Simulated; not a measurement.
# CdS (F-43m): S_i (4-fold void), q = 0

Aim: the structure, spin and electronic states of S_i (4-fold void) in CdS (F-43m) with charge 0. The model is a cell of 54 host atoms with 1 S put in.

Program: an electronic-structure code. Level of theory: plane-wave PAW DFT, r2SCAN; relaxation and single points of a defect supercell. Results are calculated unless marked as measured.

## (1) The structure

The cell holds 55 atoms: 27 Cd and 28 S. Its edges and angles: a = 12.471 Å, b = 12.471 Å, c = 12.471 Å, α = 60.0°, β = 60.0°, γ = 60.0°. It derives from CdS (space group F-43m). Nearest the centre at fractional (0.083, 0.750, 0.750): S55 at 0.00 Å, Cd17 at 2.55 Å, Cd13 at 2.55 Å, Cd5 at 2.55 Å, Cd35 at 2.55 Å, S52 at 2.94 Å, S48 at 2.94 Å, S54 at 2.94 Å.

Known beforehand: the electronic dielectric constant, 6.49, and the static one, 10.34, computed on the host (DFPT, PBEsol, on the r2SCAN cell), and a cell off the functional's own equilibrium shifts the ionic part.

The cell's shortest repeat is 12.5 Å.

## (2) Geometry, r2SCAN

Each atom starts 0.05 Å or so off its site in a random direction: a symmetric start keeps its symmetry, and would miss off-centre moves and Jahn–Teller distortions. Forces are taken at one point at (¼, ¼, ¼).

The input, q0.relax/input.yaml:

```yaml
crystal:
  lattice:
    - [0.0, 8.81802939, 8.81802939]
    - [8.81802939, 0.0, 8.81802939]
    - [8.81802939, 8.81802939, 0.0]
  atoms:
    - { symbol: Cd, position: [0.0, 0.0, 0.0] }
    - { symbol: S, position: [0.25, 0.25, 0.25] }
    - { symbol: Cd, position: [0.0, 0.0, 0.33333333] }
    - { symbol: S, position: [0.25, 0.25, 0.58333333] }
    - { symbol: Cd, position: [0.0, 0.0, 0.66666667] }
    - { symbol: S, position: [0.25, 0.25, 0.91666667] }
    - { symbol: Cd, position: [0.0, 0.33333333, 0.0] }
    - { symbol: S, position: [0.25, 0.58333333, 0.25] }
    - { symbol: Cd, position: [0.0, 0.33333333, 0.33333333] }
    - { symbol: S, position: [0.25, 0.58333333, 0.58333333] }
    - { symbol: Cd, position: [0.0, 0.33333333, 0.66666667] }
    - { symbol: S, position: [0.25, 0.58333333, 0.91666667] }
    - { symbol: Cd, position: [0.0, 0.66666667, 0.0] }
    - { symbol: S, position: [0.25, 0.91666667, 0.25] }
    - { symbol: Cd, position: [0.0, 0.66666667, 0.33333333] }
    - { symbol: S, position: [0.25, 0.91666667, 0.58333333] }
    - { symbol: Cd, position: [0.0, 0.66666667, 0.66666667] }
    - { symbol: S, position: [0.25, 0.91666667, 0.91666667] }
    - { symbol: Cd, position: [0.33333333, 0.0, 0.0] }
    - { symbol: S, position: [0.58333333, 0.25, 0.25] }
    - { symbol: Cd, position: [0.33333333, 0.0, 0.33333333] }
    - { symbol: S, position: [0.58333333, 0.25, 0.58333333] }
    - { symbol: Cd, position: [0.33333333, 0.0, 0.66666667] }
    - { symbol: S, position: [0.58333333, 0.25, 0.91666667] }
    - { symbol: Cd, position: [0.33333333, 0.33333333, 0.0] }
    - { symbol: S, position: [0.58333333, 0.58333333, 0.25] }
    - { symbol: Cd, position: [0.33333333, 0.33333333, 0.33333333] }
    - { symbol: S, position: [0.58333333, 0.58333333, 0.58333333] }
    - { symbol: Cd, position: [0.33333333, 0.33333333, 0.66666667] }
    - { symbol: S, position: [0.58333333, 0.58333333, 0.91666667] }
    - { symbol: Cd, position: [0.33333333, 0.66666667, 0.0] }
    - { symbol: S, position: [0.58333333, 0.91666667, 0.25] }
    - { symbol: Cd, position: [0.33333333, 0.66666667, 0.33333333] }
    - { symbol: S, position: [0.58333333, 0.91666667, 0.58333333] }
    - { symbol: Cd, position: [0.33333333, 0.66666667, 0.66666667] }
    - { symbol: S, position: [0.58333333, 0.91666667, 0.91666667] }
    - { symbol: Cd, position: [0.66666667, 0.0, 0.0] }
    - { symbol: S, position: [0.91666667, 0.25, 0.25] }
    - { symbol: Cd, position: [0.66666667, 0.0, 0.33333333] }
    - { symbol: S, position: [0.91666667, 0.25, 0.58333333] }
    - { symbol: Cd, position: [0.66666667, 0.0, 0.66666667] }
    - { symbol: S, position: [0.91666667, 0.25, 0.91666667] }
    - { symbol: Cd, position: [0.66666667, 0.33333333, 0.0] }
    - { symbol: S, position: [0.91666667, 0.58333333, 0.25] }
    - { symbol: Cd, position: [0.66666667, 0.33333333, 0.33333333] }
    - { symbol: S, position: [0.91666667, 0.58333333, 0.58333333] }
    - { symbol: Cd, position: [0.66666667, 0.33333333, 0.66666667] }
    - { symbol: S, position: [0.91666667, 0.58333333, 0.91666667] }
    - { symbol: Cd, position: [0.66666667, 0.66666667, 0.0] }
    - { symbol: S, position: [0.91666667, 0.91666667, 0.25] }
    - { symbol: Cd, position: [0.66666667, 0.66666667, 0.33333333] }
    - { symbol: S, position: [0.91666667, 0.91666667, 0.58333333] }
    - { symbol: Cd, position: [0.66666667, 0.66666667, 0.66666667] }
    - { symbol: S, position: [0.91666667, 0.91666667, 0.91666667] }
    - { symbol: S, position: [0.083333, 0.75, 0.75] }
  host:
    repeats: [3, 3, 3]
    atoms:
      - { symbol: Cd, position: [0.0, 0.0, 0.0] }
      - { symbol: S, position: [0.75, 0.75, 0.75] }
basis:
  ecutwfc: 500
  xc_grid: 2
hamiltonian:
  xc: r2scan
  pseudopotentials: { kind: paw, paw: { folder: soft_1 } }
kpoints:
  mp_grid: { grid: [1, 1, 1], shift: [0.25, 0.25, 0.25] }
scf:
  occupations: { method: fixed }
  max_iter: 60
output:
  forces: true
  charged_corrections:
    epsilon: 6.49
    static_epsilon: 10.34
    defect_position: [0.083333, 0.75, 0.75]
relax:
  f_tol: 0.02
  max_steps: 80
  random_displacement: { amplitude: 0.05, seed: 8810 }
checkpoint:
  write: "../q0.relax.run"
  compress: false
  write_wavefunctions: true
  write_every: 100000
```

Run with:

```bash
dft run input.yaml --threads 6 --pin off --max-ram 37683MiB --backend cuda --events-out ev --progress --plain --runs-dir out
```

Numbers of over 12 decimals in the logs are rounded to 6 here.

The program printed:

```text
[... repeated set-up lines and file paths are left out, and long positions are rounded to six places ...]
Engine: dft, x86_64-unknown-linux-gnu
Pseudopotentials: kind: paw
Pseudopotential: Cd, paw, valence charge 20, recommended cutoff 500 eV (meta_gga), soft_1/Cd.paw
Pseudopotential: S, paw, valence charge 6, recommended cutoff 500 eV (meta_gga), soft_1/S.paw
Functional definition: r2SCAN
  parameter k0 = 0.174
  parameter k1 = 0.065
  parameter a1 = 4.9479
  exchange = r2scan_x(k0 = k0, k1 = k1, a1 = a1)
  correlation = r2scan_c
device memory: the entry about to start is reckoned to put 6.5 GiB on a device that reports 78.0 GiB free
GPU FFT provider: cuFFT
GPU libraries: cuBLAS 13.8.2, cuFFT 12.4.0, cuSOLVER 12.3.4
Crystal: 55 atoms, lattice volume = 1371.338 Å³
Basis set: ecut = 500 eV, 34717 PW (Γ), exchange–correlation on 192×192×192 points (8 copies of the dense FFT grid, shifted against one another)
Bands: 425, of which v1, the nominal top of the filled ones, is band 354 counted from 1 (353 counted from 0)
Symmetry: 1 space group operations
k-points: 1
Non-local potential: Cd, projectors of the file, l = 0: 3, l = 1: 2, l = 2: 2, l = 3: 1
Non-local potential: S, projectors of the file, l = 0: 2, l = 1: 2, l = 2: 1
PAW form: soft (Blöchl's): semilocal exchange-correlation on the pseudo side does not see the compensation charge
PAW frozen core: Cd, regenerated for the run's functional (the file was generated under x = pbe(κ = 0.804, μ = 0.219515), c = pbe(β = 0.066725))
PAW frozen core: S, regenerated for the run's functional (the file was generated under x = pbe(κ = 0.804, μ = 0.219515), c = pbe(β = 0.066725))
PAW one-centre angular grid: Cd, 590 points (default); XC on 160 Gauss nodes
PAW one-centre angular grid: S, 302 points (default); XC on 160 Gauss nodes
Initial density: superposition of atomic densities (chi_scale 0.1, normalization cell, long waves kept (reshape's long-wave potential 0.16 eV rms))
Initial wavefunctions: pseudopotential atomic-orbital guess
GPU buffer pool allocated for 884736 grid points (all kernels)
GPU transforms: local potential: pruned to the plane-wave sphere, on 90×90×90; band sums: pruned to the plane-wave sphere, on 96×96×96
Functional: x = r2scan, c = r2scan; τ floored in thin density (d = 2e-4 eV/Å³)
iter 1 solved again at ethr=1.93e-3 eV; its pass at ethr=3.10e-3 eV (dr2=1.37e1 eV) is discarded
SCF iter   1: F=—  HF=-248642.516658 eV  |F-HF|=—  |Δ(HF+E_count)|=         —  Δρ=3.28e-2  dr2=1.36e1  dr2_τ=4.73e-1  ethr=1.93e-3  ⟨swp⟩=1.0  Hψ=1694  notcnv=0  defer=67
preconditioner: auto → Resta (q_TF=auto, 2.444 Å⁻¹)  ε∞=4.3  [insulator: Δε(μ)=0.080 eV  Ē_g=12.239 eV  n_scr=330 (ndim 8)  ℏωp=22.2 eV  f_vac=0.077  ε∞_Penn≈4.3]
SCF iter   2: F=—  HF=-248641.680531 eV  |F-HF|=—  |Δ(HF+E_count)|=   8.36e-1  Δρ=1.84e-2  dr2=4.11e0  dr2_τ=2.93e-1  ethr=1.92e-3  ⟨swp⟩=4.0  Hψ=718  notcnv=0  defer=69
SCF iter   3: F=—  HF=-248642.382481 eV  |F-HF|=—  |Δ(HF+E_count)|=   7.02e-1  Δρ=1.22e-2  dr2=2.41e0  dr2_τ=8.64e-2  ethr=5.80e-4  ⟨swp⟩=3.0  Hψ=721  notcnv=0  defer=69
SCF iter   4: F=—  HF=-248642.324329 eV  |F-HF|=—  |Δ(HF+E_count)|=   5.82e-2  Δρ=7.74e-3  dr2=9.52e-1  dr2_τ=2.09e-2  ethr=3.40e-4  ⟨swp⟩=3.0  Hψ=610  notcnv=0  defer=69
SCF iter   5: F=—  HF=-248642.329347 eV  |F-HF|=—  |Δ(HF+E_count)|=   5.02e-3  Δρ=7.46e-3  dr2=1.04e0  dr2_τ=2.29e-2  ethr=1.34e-4  ⟨swp⟩=3.0  Hψ=610  notcnv=0  defer=69
SCF iter   6: F=—  HF=-248642.272097 eV  |F-HF|=—  |Δ(HF+E_count)|=   5.72e-2  Δρ=7.26e-3  dr2=8.08e-1  dr2_τ=1.40e-2  ethr=1.34e-4  ⟨swp⟩=2.0  Hψ=608  notcnv=0  defer=69
SCF iter   7: F=—  HF=-248642.273232 eV  |F-HF|=—  |Δ(HF+E_count)|=   1.13e-3  Δρ=4.14e-3  dr2=2.14e-1  dr2_τ=5.31e-3  ethr=1.14e-4  ⟨swp⟩=2.0  Hψ=362  notcnv=0  defer=64
SCF iter   8: F=—  HF=-248642.310477 eV  |F-HF|=—  |Δ(HF+E_count)|=   3.72e-2  Δρ=9.39e-3  dr2=1.38e0  dr2_τ=2.08e-2  ethr=3.03e-5  ⟨swp⟩=3.0  Hψ=721  notcnv=0  defer=69  recentre
SCF iter   9: F=—  HF=-248642.300197 eV  |F-HF|=—  |Δ(HF+E_count)|=   1.03e-2  Δρ=8.98e-3  dr2=1.20e0  dr2_τ=1.68e-2  ethr=3.03e-5  ⟨swp⟩=2.0  Hψ=362  notcnv=0  defer=64
SCF iter  10: F=—  HF=-248642.269190 eV  |F-HF|=—  |Δ(HF+E_count)|=   3.10e-2  Δρ=8.09e-3  dr2=9.47e-1  dr2_τ=7.97e-3  ethr=3.03e-5  ⟨swp⟩=2.0  Hψ=608  notcnv=0  defer=64
SCF iter  11: F=—  HF=-248642.294404 eV  |F-HF|=—  |Δ(HF+E_count)|=   2.52e-2  Δρ=5.06e-3  dr2=3.50e-1  dr2_τ=5.88e-3  ethr=3.03e-5  ⟨swp⟩=2.0  Hψ=608  notcnv=0  defer=65
SCF iter  12: F=—  HF=-248642.292617 eV  |F-HF|=—  |Δ(HF+E_count)|=   1.79e-3  Δρ=4.65e-3  dr2=2.98e-1  dr2_τ=1.72e-3  ethr=3.03e-5  ⟨swp⟩=2.0  Hψ=362  notcnv=0  defer=64
SCF iter  13: F=—  HF=-248642.282544 eV  |F-HF|=—  |Δ(HF+E_count)|=   1.01e-2  Δρ=3.91e-3  dr2=2.15e-1  dr2_τ=1.82e-3  ethr=3.03e-5  ⟨swp⟩=1.0  Hψ=361  notcnv=0  defer=64
SCF iter  14: F=—  HF=-248642.284648 eV  |F-HF|=—  |Δ(HF+E_count)|=   2.10e-3  Δρ=2.86e-3  dr2=1.24e-1  dr2_τ=1.31e-3  ethr=3.03e-5  ⟨swp⟩=1.0  Hψ=361  notcnv=0  defer=64
SCF iter  15: F=—  HF=-248642.296340 eV  |F-HF|=—  |Δ(HF+E_count)|=   1.17e-2  Δρ=7.51e-3  dr2=7.79e-1  dr2_τ=9.92e-3  ethr=1.75e-5  ⟨swp⟩=1.0  Hψ=361  notcnv=0  defer=64  recentre
SCF iter  16: F=—  HF=-248642.299673 eV  |F-HF|=—  |Δ(HF+E_count)|=   3.33e-3  Δρ=3.58e-3  dr2=1.80e-1  dr2_τ=2.16e-3  ethr=1.75e-5  ⟨swp⟩=1.0  Hψ=361  notcnv=0  defer=64
SCF iter  17: F=—  HF=-248642.305578 eV  |F-HF|=—  |Δ(HF+E_count)|=   5.91e-3  Δρ=3.61e-3  dr2=1.88e-1  dr2_τ=2.27e-3  ethr=1.75e-5  ⟨swp⟩=1.0  Hψ=361  notcnv=0  defer=64
SCF iter  18: F=—  HF=-248642.309655 eV  |F-HF|=—  |Δ(HF+E_count)|=   4.08e-3  Δρ=2.57e-3  dr2=9.38e-2  dr2_τ=1.14e-3  ethr=1.75e-5  ⟨swp⟩=1.0  Hψ=361  notcnv=0  defer=64
SCF iter  19: F=—  HF=-248642.317276 eV  |F-HF|=—  |Δ(HF+E_count)|=   7.62e-3  Δρ=3.59e-3  dr2=1.80e-1  dr2_τ=2.20e-3  ethr=1.33e-5  ⟨swp⟩=1.0  Hψ=361  notcnv=0  defer=64
SCF iter  20: F=—  HF=-248642.321536 eV  |F-HF|=—  |Δ(HF+E_count)|=   4.26e-3  Δρ=2.51e-3  dr2=8.47e-2  dr2_τ=1.04e-3  ethr=1.33e-5  ⟨swp⟩=1.0  Hψ=361  notcnv=0  defer=64
SCF iter  21: F=—  HF=-248642.327640 eV  |F-HF|=—  |Δ(HF+E_count)|=   6.10e-3  Δρ=3.60e-3  dr2=1.82e-1  dr2_τ=2.22e-3  ethr=1.20e-5  ⟨swp⟩=1.0  Hψ=361  notcnv=0  defer=64
SCF iter  22: F=—  HF=-248642.333123 eV  |F-HF|=—  |Δ(HF+E_count)|=   5.48e-3  Δρ=1.53e-3  dr2=3.26e-2  dr2_τ=1.36e-4  ethr=1.20e-5  ⟨swp⟩=1.0  Hψ=361  notcnv=0  defer=64
SCF iter  23: F=—  HF=-248642.339819 eV  |F-HF|=—  |Δ(HF+E_count)|=   6.70e-3  Δρ=2.25e-3  dr2=7.15e-2  dr2_τ=1.03e-3  ethr=4.61e-6  ⟨swp⟩=1.0  Hψ=361  notcnv=0  defer=64
[...]
relax step  10: F+E_penalty+E_count = -248645.37067025 eV  Δ(F+E_penalty+E_count) = -1.467e-1 eV  max|allowed force component| = 2.112e-1 eV/Å  Δτ_max = 0.2000 Å  (6 SCF iters, dr2 threshold 5.40e-5 eV, accepted)
relax step  11: F+E_penalty+E_count = -248645.44636003 eV  Δ(F+E_penalty+E_count) = -7.569e-2 eV  max|allowed force component| = 2.125e-1 eV/Å  Δτ_max = 0.2000 Å  (6 SCF iters, dr2 threshold 1.26e-5 eV, accepted)
relax step  12: F+E_penalty+E_count = -248645.51420775 eV  Δ(F+E_penalty+E_count) = -6.785e-2 eV  max|allowed force component| = 1.340e-1 eV/Å  Δτ_max = 0.1947 Å  (6 SCF iters, dr2 threshold 1.28e-5 eV, accepted)
relax step  13: F+E_penalty+E_count = -248645.56899639 eV  Δ(F+E_penalty+E_count) = -5.479e-2 eV  max|allowed force component| = 1.201e-1 eV/Å  Δτ_max = 0.1950 Å  (6 SCF iters, dr2 threshold 7.13e-6 eV, accepted)
relax step  14: F+E_penalty+E_count = -248645.61979106 eV  Δ(F+E_penalty+E_count) = -5.079e-2 eV  max|allowed force component| = 1.363e-1 eV/Å  Δτ_max = 0.1950 Å  (7 SCF iters, dr2 threshold 5.74e-6 eV, accepted)
relax step  15: F+E_penalty+E_count = -248645.66568825 eV  Δ(F+E_penalty+E_count) = -4.590e-2 eV  max|allowed force component| = 4.625e-2 eV/Å  Δτ_max = 0.2000 Å  (7 SCF iters, dr2 threshold 1.49e-5 eV, accepted)
relax step  16: F+E_penalty+E_count = -248645.67471954 eV  Δ(F+E_penalty+E_count) = -9.031e-3 eV  max|allowed force component| = 1.331e-1 eV/Å  Δτ_max = 0.1980 Å  (9 SCF iters, accepted)
relax step  17: F+E_penalty+E_count = -248645.68131522 eV  Δ(F+E_penalty+E_count) = -6.596e-3 eV  max|allowed force component| = 1.444e-1 eV/Å  Δτ_max = 0.0486 Å  (6 SCF iters, dr2 threshold 2.04e-6 eV, accepted)
relax step  18: F+E_penalty+E_count = -248645.68801181 eV  Δ(F+E_penalty+E_count) = -6.697e-3 eV  max|allowed force component| = 9.845e-2 eV/Å  Δτ_max = 0.2000 Å  (6 SCF iters, dr2 threshold 2.09e-5 eV, accepted)
relax step  19: F+E_penalty+E_count = -248645.69403380 eV  Δ(F+E_penalty+E_count) = -6.022e-3 eV  max|allowed force component| = 3.750e-2 eV/Å  Δτ_max = 0.0636 Å  (6 SCF iters, dr2 threshold 4.50e-6 eV, accepted)
relax step  20: F+E_penalty+E_count = -248645.69473117 eV  Δ(F+E_penalty+E_count) = -6.974e-4 eV  max|allowed force component| = 2.158e-2 eV/Å  Δτ_max = 0.0192 Å  (7 SCF iters, accepted)
SCF iter   1: F=—  HF=-248645.657000 eV  |F-HF|=—  |Δ(HF+E_count)|=         —  Δρ=3.78e-4  dr2=1.38e-3  dr2_τ=3.31e-2  ethr=1.68e-6  ⟨swp⟩=5.0  Hψ=1050  notcnv=0  defer=69
SCF iter   2: F=—  HF=-248645.676229 eV  |F-HF|=—  |Δ(HF+E_count)|=   1.92e-2  Δρ=1.57e-4  dr2=1.86e-4  dr2_τ=2.75e-5  ethr=1.95e-7  ⟨swp⟩=2.0  Hψ=828  notcnv=0  defer=69
SCF iter   3: F=—  HF=-248645.675582 eV  |F-HF|=—  |Δ(HF+E_count)|=   6.47e-4  Δρ=8.63e-5  dr2=6.68e-5  dr2_τ=4.89e-6  ethr=2.62e-8  ⟨swp⟩=2.0  Hψ=706  notcnv=0  defer=64
SCF iter   4: F=—  HF=-248645.694790 eV  |F-HF|=—  |Δ(HF+E_count)|=   1.92e-2  Δρ=1.34e-5  dr2=3.65e-6  dr2_τ=1.36e-7  ethr=9.44e-9  ⟨swp⟩=2.0  Hψ=706  notcnv=0  defer=62
SCF iter   5: F=—  HF=-248645.694791 eV  |F-HF|=—  |Δ(HF+E_count)|=   9.64e-7  Δρ=5.32e-6  dr2=3.63e-7  dr2_τ=7.88e-9  ethr=5.15e-10  ⟨swp⟩=2.0  Hψ=667  notcnv=0  defer=62
SCF iter   6: F=-248645.694791 eV  HF=-248645.694791 eV  |F-HF|=2.92e-8  |Δ(HF+E_count)|=   1.40e-7  Δρ=1.89e-6  dr2=4.31e-8  dr2_τ=2.60e-9  ethr=1.41e-11  ⟨swp⟩=4.0  Hψ=1382  notcnv=0
SCF 21 converged in 6 iterations: F = -248645.694791 eV  dr2 = 4.31e-8
relax step  21: F+E_penalty+E_count = -248645.69479104 eV  Δ(F+E_penalty+E_count) = -5.987e-5 eV  max|allowed force component| = 1.912e-2 eV/Å  Δτ_max = 0.0067 Å  (6 SCF iters, accepted)
NSCF: frozen V_eff on 1 k-points
the band table was solved once a step of the walk had ended and its energy, with any forces and stress, was formed, with the checks that follow a solve (2281 applications of the Hamiltonian). They found nothing against the state; [...]
iter 1 solved again at ethr=6.04e-12 eV; its pass at ethr=3.10e-3 eV (dr2=4.27e-8 eV) is discarded
SCF iter   1: F=—  HF=-248645.694791 eV  |F-HF|=—  |Δ(HF+E_count)|=         —  Δρ=1.89e-6  dr2=4.30e-8  dr2_τ=2.60e-9  ethr=6.04e-12  ⟨swp⟩=2.0  Hψ=1534  notcnv=0
SCF iter   2: F=-248645.694791 eV  HF=-248645.694791 eV  |F-HF|=1.40e-9  |Δ(HF+E_count)|=   1.04e-8  Δρ=5.60e-7  dr2=6.67e-9  dr2_τ=3.84e-10  ethr=6.04e-12  ⟨swp⟩=4.0  Hψ=1127  notcnv=0
SCF 22 converged in 2 iterations: F = -248645.694791 eV  dr2 = 6.67e-9
NSCF: frozen V_eff on 1 k-points
the band table was solved once a step of the walk had ended and its energy, with any forces and stress, was formed, with the checks that follow a solve (1664 applications of the Hamiltonian). They found nothing against the state; [...]
SCF converged after 2 iterations
Free energy (F): -248645.694791 eV
Harris-Foulkes:  -248645.694791 eV  (|F-HF|=1.40e-9)
Internal energy: -248645.694791 eV  (E = F + TS)
E sigma→0 (E₀):  -248645.694791 eV
Fermi energy:    6.907485 eV
--- Per-component energies (eV) ---
  E_band       = -14493.232355
  E_kinetic    = 14854.537658
  E_local      = -109941.879284  (includes V_loc(G=0)·N_el)
  E_nonlocal   = 4243.188369
  E_hartree    = 50051.323592
  E_xc         = -6363.971867
  E_vxc        = -8343.299683  (∫ρ·V_xc dr)
  E_paw        = -128568.225759  (= ΣΔE_a)
  E_vpaw       = -15927.595995  (= ΣTr[D̂ρ^β])
  E_aug_tail   = 0.000350  (compensation charges beyond the density's cutoff)
  E_vtau       = 519.165658  (kinetic-family band-sum trace: ∫τ·v_τ [+ j·A + Jᵃ·Aᵃ] dr)
  E_ewald      = -72902.345734
  E_core_change = -18.322116  (= ΣΔE_core)
  E_smearing   = -0.000000  (= −TS)
  E_closure    = -0.000000  (closes the sum)
  Σ components = -248645.694791   (vs F -248645.694791, Δ=0.00e0)
--- Forces (eV/Å), atoms counted from 1 ---
  atom   1  Cd     0.00676338     0.00829462     0.00688567
  atom   2  S     -0.00065723    -0.00326027    -0.01201551
  [... 2 atoms left out ...]
  atom   5  Cd     0.00789336    -0.00237026    -0.00355248
  [... 4 atoms left out ...]
  atom  10  S      0.00015734    -0.00023428    -0.01032092
  [... 1 atom left out ...]
  atom  12  S     -0.00272383    -0.01192840    -0.00603612
  atom  13  Cd     0.00611390     0.00819169     0.00556293
  [... 3 atoms left out ...]
  atom  17  Cd     0.00262879     0.00634643     0.00916259
  [... 17 atoms left out ...]
  atom  35  Cd    -0.00416661     0.00771039     0.00050391
  [... 12 atoms left out ...]
  atom  48  S     -0.00320795    -0.00740046    -0.01155259
  [... 3 atoms left out ...]
  atom  52  S     -0.00129850    -0.00308402    -0.00638589
  [... 1 atom left out ...]
  atom  54  S     -0.00505040    -0.01008784    -0.00966078
  atom  55  S      0.00063694     0.00088509     0.00925533
  max |Σ_I F_I| component: 1.33e-3 eV/Å
--- Band table (eV) ---
  k-point 0: bands = ["-97.6089", "-97.6062", "-97.6061", "-97.6053", [... 417 left out ...] "14.0887", "14.1381", "14.1958", "14.2132"]
--- Relaxed structure (21 steps of the walk, 21 accepted, 0 SCFs on fresh bases) ---
  F+E_penalty+E_count = -248645.69479104 eV   max|allowed force component| = 1.912e-2 eV/Å
  atoms:
    - { symbol: Cd, position: [-0.002920, -0.001786, 0.001897] }
    - { symbol: S, position: [0.250396, 0.250637, 0.248942] }
    [... 2 atoms left out ...]
    - { symbol: Cd, position: [-0.028401, -0.008823, 0.690889] }
    [... 4 atoms left out ...]
    - { symbol: S, position: [0.247378, 0.581626, 0.578058] }
    [... 1 atom left out ...]
    - { symbol: S, position: [0.244774, 0.577090, 0.923135] }
    - { symbol: Cd, position: [-0.005125, 0.661289, 0.006640] }
    [... 3 atoms left out ...]
    - { symbol: Cd, position: [-0.002499, 0.661759, 0.669031] }
    [... 17 atoms left out ...]
    - { symbol: Cd, position: [0.345315, 0.633075, 0.670712] }
    [... 12 atoms left out ...]
    - { symbol: S, position: [0.914338, 0.580908, 0.918698] }
    [... 3 atoms left out ...]
    - { symbol: S, position: [0.912992, 0.912071, 0.584807] }
    [... 1 atom left out ...]
    - { symbol: S, position: [0.900398, 0.910757, 0.939029] }
    - { symbol: S, position: [0.209486, 0.854153, 0.692126] }
```

The job ended after 31 s (1 × NVIDIA H100 80GB HBM3 with 6 threads of AMD EPYC 7R13 (Zen 3), shared host; peak memory 2.3 GiB).

Step by step:

```tsv
step	energy less that of the first step (eV)	largest force component (eV/Å)
1	0.0000	1.6666
2	-1.0189	0.2670
3	-1.1589	0.3860
4	-1.3140	0.9596
5	-1.6838	1.5602
6	-2.1201	1.8749
7	-2.5067	0.9112
8	-2.7681	0.5331
9	-2.9675	0.3970
10	-3.1142	0.2112
11	-3.1899	0.2125
12	-3.2578	0.1340
13	-3.3126	0.1201
14	-3.3634	0.1363
15	-3.4093	0.0462
16	-3.4183	0.1331
17	-3.4249	0.1444
18	-3.4316	0.0985
19	-3.4376	0.0375
20	-3.4383	0.0216
21	-3.4384	0.0191
```

The atoms that moved most (Å, from the sites as typed, ahead of the random displacement, the mean shift of all atoms taken out):

```tsv
atom	dx	dy	dz	length
S55	0.404	0.604	2.028	2.155
S16	0.394	-0.609	0.819	1.094
Cd5	0.132	-0.035	-0.331	0.358
Cd35	-0.264	0.144	-0.193	0.357
Cd21	-0.276	-0.149	0.079	0.324
Cd23	0.140	0.031	0.205	0.250
S54	0.141	0.056	-0.198	0.250
S4	0.149	-0.042	0.099	0.184
```

The largest force component ends at 0.0191 eV/Å, within the tolerance of 0.02 eV/Å. The energy fell by 3.44 eV, counted from the randomly displaced start.

Neighbours of S55 at the end:

```tsv
atom	distance (Å)
S16	2.113
Cd35	2.481
Cd5	2.583
Cd23	2.990
S12	3.198
S54	3.524
S18	3.551
Cd13	3.852
Cd31	3.884
```

Among the atoms that came to bonding distance: S16–S55 2.11 Å (from 2.94).

[end of part 1 of 2]

[Logs are printed without paths, hosts, clocks, repeated set-up lines and the standing remarks that a program may print on its own settings, such as how far it seeks lower states.]

[Hosts, paths, dates, database ids (printed as entryN), source tags and the programs' standing remarks are cut or masked in the printed files.]

[A defect's name tells the site on which it was built; relaxed atoms can leave that site.]

[For some hosts the program warned that the k-mesh of the response run may be too coarse for force constants and the static dielectric constant; such warnings are not shown here.]
